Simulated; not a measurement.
# Band gap of P (layers cut from the bulk crystal) from density functionals to GW, part 2 of 2

Aim: the gap of P (layers cut from the bulk crystal) at several levels of theory on one structure, with the time that each takes.

Density functionals, hybrids and G0W0, plane waves, PAW. Known limits of the many-body steps: not at the basis limit; coarse mesh for a sheet.

So far. Step 4 (HSE06 on the 4×6×1 mesh): The gap stands +0.68 eV against PBE. Step 5 (PBE0 on the 4×6×1 mesh): The gap stands +1.36 eV against PBE.

In doubt: masses and optical values from hybrid runs of this build are listed as unsure (step 7), which bears on the screening that GW takes from such a start.

## (6) G0W0@PBE, 6×8×1 mesh, 651 empty bands, screening to 80 eV

Now the one-shot GW correction: screening in the RPA, then the self-energy of the levels asked for.

This step: G0W0 on PBE, plane waves, PAW.

input.yaml

```yaml
crystal:
  lattice:
    - [4.4396593299, 0.0, 0.0]
    - [0.0, 3.2973472277, 0.0]
    - [0.0, 0.0, 27.4]
  atoms:
    - { symbol: P, position: [0.4175149717, 0.3983795, 0.4612761587] }
    - { symbol: P, position: [0.0824850283, 0.8983795, 0.4612761587] }
    - { symbol: P, position: [0.9175149717, 0.8983795, 0.5387238413] }
    - { symbol: P, position: [0.5824850283, 0.3983795, 0.5387238413] }
  periodic: [true, true, false]
kpoints:
  mp_grid: { grid: [6, 8, 1] }
hamiltonian:
  xc: pbe
  pseudopotentials: { kind: paw, paw: { folder: "./paw" } }
scf:
  occupations: { method: fixed }
  convergence: { dr2_threshold: 1.0e-10 }
gw:
  n_empty_bands: 651
  ecut_chi: 80.0
  qp_bands: [v2, c2]
  qp_kpoints: band_edges
  screening: { model: contour_deformation }
```

Run with:

```bash
> dft run input.yaml --threads 3 --pin off --max-ram 92160MiB --backend cuda --events-out ev --progress --plain --runs-dir out --devices 1 --max-vram 13GiB
```

Numbers of over 12 decimals in the logs are rounded to 6 here.

Log:

```text
GPUs: using 1 of 1 available (devices: 1).
[...]
GPU FFT provider: cuFFT
GPU libraries: cuBLAS 13.8.2, cuFFT 12.4.0, cuSOLVER 12.3.4
Crystal: 4 atoms, lattice volume = 401.111 Å³
Basis set: ecut = 420 eV, 7891 PW (Γ)
Bands: 14, of which v1, the nominal top of the filled ones, is band 10 counted from 1 (9 counted from 0)
Symmetry: 8 space group operations
[...]
k-points: 20 of 48
[...]
1    12     -2.4106    -8.6782    -4.2616   -13.4397  0.6772    -1.8696    -1.9106  root
[...]
19     9     -6.2207   -15.4932     1.7666   -13.2443  0.6682    -6.7388    -6.7030  root
    19    10     -6.2207   -15.4932     1.7666   -13.2443  0.6682    -6.7388    -6.7030  root
    19    11     -2.5186    -7.4329    -3.9814   -11.8556  0.6893    -2.0491    -2.0773  root
    19    12     -2.5186    -7.4329    -3.9814   -11.8556  0.6893    -2.0491    -2.0773  root
[key lines of the parts left out:]
SCF converged after 10 iterations
Free energy (F): -3022.627271 eV
Fermi energy:    -4.918342 eV
```

Run time: 83 s. Hardware: 1 × NVIDIA H100 80GB HBM3 (shared by 6 runs) with 3 threads of AMD EPYC 7R13 (Zen 3), shared host; peak memory 4.1 GiB; 1.9 min of CPU time.

This step gave:

| Quantity | Value |
| --- | --- |
| bands summed | 661 |
| plane waves in the screening matrix | 653 |
| G0W0 gap on the mesh | 1.513 eV |
| k of the valence top | 0, 0, 0 |
| k of the conduction bottom | 0, 0, 0 |
| starting gap on the mesh | 0.7373 eV |
| least direct G0W0 gap on the computed points | 1.513 eV |

The gap on the mesh goes from 0.74 eV to 1.51 eV, a correction of +0.78 eV. Between the two edge states, bare exchange in place of the xc potential would open the gap by 4.92 eV, and correlation takes back 4.14 eV.

## (7) G0W0@HSE06, 6×8×1 mesh, 302 empty bands, screening to 48 eV

The same correction from a different start measures what one shot leaves open. Bands and cutoff are not those of the step before, so part of the change comes from them.

This step: G0W0 on HSE06, plane waves, PAW.

Changes to input.yaml since step 6:

```diff
@@ -14,3 +14,3 @@
 hamiltonian:
-  xc: pbe
+  xc: hse06
   pseudopotentials: { kind: paw, paw: { folder: "./paw" } }
@@ -18,6 +18,5 @@
   occupations: { method: fixed }
-  convergence: { dr2_threshold: 1.0e-10 }
 gw:
-  n_empty_bands: 651
-  ecut_chi: 80.0
+  n_empty_bands: 302
+  ecut_chi: 48.0
   qp_bands: [v2, c2]
```

Log:

```text
GPUs: using 1 of 1 available (devices: 1).
[...]
GPU FFT provider: cuFFT
GPU libraries: cuBLAS 13.8.2, cuFFT 12.4.0, cuSOLVER 12.3.4
Crystal: 4 atoms, lattice volume = 401.111 Å³
Basis set: ecut = 420 eV, 7891 PW (Γ)
Bands: 14, of which v1, the nominal top of the filled ones, is band 10 counted from 1 (9 counted from 0)
Symmetry: 8 space group operations
[...]
k-points: 20 of 48
[...]
1    11     -3.7552    -7.3280    -2.9480   -10.7982  0.7733    -3.2245    -3.2332  root
     1    12     -2.0074    -8.4323    -3.7027   -12.7595  0.7519    -1.3674    -1.3829  root
[...]
19     9     -6.8083   -15.5801     1.7494   -13.7507  0.7433    -6.8886    -6.8883  root
    19    10     -6.8083   -15.5801     1.7494   -13.7507  0.7433    -6.8886    -6.8883  root
    19    11     -2.1621    -7.1625    -3.4710   -11.1862  0.7643    -1.5977    -1.6095  root
    19    12     -2.1621    -7.1625    -3.4710   -11.1862  0.7643    -1.5977    -1.6095  root
[key lines of the parts left out:]
Free energy (F): -3024.420702 eV
Fermi energy:    -5.348571 eV
```

Run time: 3.4 min. Hardware: 1 × NVIDIA H100 80GB HBM3 (shared by 6 runs) with 3 threads; peak memory 2.7 GiB; 3.3 min of CPU time.

Numbers from this step:

- bands summed: 312
- plane waves in the screening matrix: 309
- G0W0 gap on the mesh: 1.964 eV
- k of the valence top: 0, 0, 0
- k of the conduction bottom: 0, 0, 0
- starting gap on the mesh: 1.396 eV
- least direct G0W0 gap on the computed points: 1.964 eV

Against the run with 6×8×1 mesh, 651 empty bands, screening to 80 eV on PBE, the gap moves by +0.45 eV, while the start moved by +0.66 eV.

## (8) Gap and cost by level

Times are wall times on 1 × NVIDIA H100 80GB HBM3 (shared by 6 runs) with 3 threads of AMD EPYC 7R13 (Zen 3), shared host, good to a factor of about two. G0W0 rows are gaps on the mesh, lowered by the amount that the mesh misses the start's edges, a rough step that assumes the same correction there, and left as they are where G0W0 moved an edge. Each GW time includes its own self-consistent start, and the row with a band path holds that path's cost.

```csv
level,mesh,"empty bands, cutoff",gap (eV),least direct gap (eV),time
PBE,4×6×1,-,0.73,0.74,18 s
r2SCAN,6×8×1,-,0.90,0.90,18 s
HSE06,4×6×1,-,1.41,1.41,39 s
PBE0,4×6×1,-,2.10,2.10,36 s
G0W0@PBE,6×8×1,"651, 80 eV",1.51,-,83 s
G0W0@HSE06,6×8×1,"302, 48 eV",1.96,-,3.4 min
```

## (9) What came out

```json
{
 "PBE": "0.73 eV",
 "r2SCAN": "0.90 eV",
 "HSE06": "1.41 eV",
 "PBE0": "2.10 eV",
 "G0W0@PBE": "1.51 eV (661 bands)",
 "G0W0@HSE06": "1.96 eV (312 bands)",
 "how G0W0 is read": "gap on the mesh, lowered by the amount that the mesh misses the start's edges, a rough step that assumes the same correction there",
 "known limits": "not at the basis limit; coarse mesh for a sheet"
}
```

**Reading.** The lowest rung within 0.25 eV of G0W0@PBE is HSE06 (1.41 eV), though that yardstick moves with the start of G0W0. Of the functionals, HSE06 lies nearest G0W0@PBE (−0.10 eV), at 0.47 times its time. The G0W0 values span 0.45 eV over their starting points, which themselves span 0.66 eV; the highest and lowest are at different counts of bands, so the spread is not like for like. PBE0 lies 0.69 eV above HSE06, from the long-range exchange that HSE06 screens away. The G0W0 rows differ in bands and cutoff, so their differences hold a basis part of either sign. Bands and cutoff are finite, so the gap is not at the basis limit. The miss can reach some tenths of an eV and take either sign; the mesh is an error of its own. The mesh in the plane is coarse for a sheet; gap and any exciton binding can still move on denser ones.

[Paths, hosts, dates, memory and timing lines, banners, echoed tables and standing remarks are left out of the program output.]

[Logs are printed without paths, hosts, clocks, repeated set-up lines and the standing remarks that a program may print on its own settings, such as how far it seeks lower states.]

[Runs of the session that timed out or met a known fault of the program may be left out.]

[Cells called generated may have been cut or substituted from an entry of the Crystallography Open Database or the Materials Project.]

[Hosts, paths, dates, database ids (printed as entryN), source tags and the programs' standing remarks are cut or masked in the printed files.]
